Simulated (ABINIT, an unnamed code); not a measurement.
Computed results, one entry a study.

SnSe2 (P-3m1): zone-centre phonons. It takes space group P-3m1 (No. 164, trigonal). The conventional cell has a = 3.792 Å, b = 3.792 Å, c = 5.890 Å, α = 90.00°, β = 90.00°, γ = 120.00°. Sn has 6 Se at 2.69 Å nearest. Nearest to Se lie 3 Sn at 2.69 Å. Farther neighbours and most contacts between anions are not listed. The calculation used DFT LDA, scalar-relativistic, plane waves, HGH norm-conserving pseudopotentials in ABINIT 10.8.3, with cutoff 26 Ha, 9×9×6 k-mesh, ecutsm 3 Ha, nonlocal form spherical harmonics, Gaussian occupations, smearing width 0.001 Ha, q point (0, 0, 0), tolvrs 1.00e-10 in one of its runs. The space group after relaxation is P-3m1, the volume per atom is 24.5 Å³ and the gap on the k-mesh is 0.211 eV. The highest optical zone-centre mode (no LO-TO term) is 242.0 cm⁻¹, the lowest optical zone-centre mode is 126.3 cm⁻¹ and the imaginary optical modes at the zone centre (no q mesh in this session) are none. At the LDA level the optical modes of SnSe2 (P-3m1) at the zone centre run from 126 to 242 cm⁻¹. A gap of 0.21 eV stands on the final mesh although smearing was kept, so ε∞, Born charges and the LO-TO term are missing. The program's warnings: Pseudopotential file pspxc: 1, not equal TO input ixc: 7 
. These are harmonic frequencies at zero temperature: anharmonic shifts and linewidths and thermal expansion are left out. The HGH files keep few electrons and have no core correction, which is cheap but rough for Sn.

Wall times in the study that this comes from, which may hold more runs than are used here (LDA, SnSe2, 3 atoms), on shared hosts:

| program | run | k-mesh | cutoff | hardware | wall time |
| --- | --- | --- | --- | --- | --- |
| unnamed code | SCF | 6×6×4 | 1170.1 eV | 4 threads of Intel Xeon Platinum 8375C at 2.90GHz (Ice Lake) | 1.7 s |
| unnamed code | cell relaxation | 9×9×4 | 1170.1 eV | 4 threads of Intel Xeon Platinum 8375C at 2.90GHz (Ice Lake) | 24 s |
| unnamed code | cell relaxation | 9×9×6 | 1170.1 eV | 4 threads of Intel Xeon Platinum 8375C at 2.90GHz (Ice Lake) | 18 s |

Each time is that of one step. Some steps read the files of earlier runs, which need not all be listed here.

[Hosts, paths, dates, database ids (printed as entryN), source tags and the programs' standing remarks are cut or masked in the printed files.]
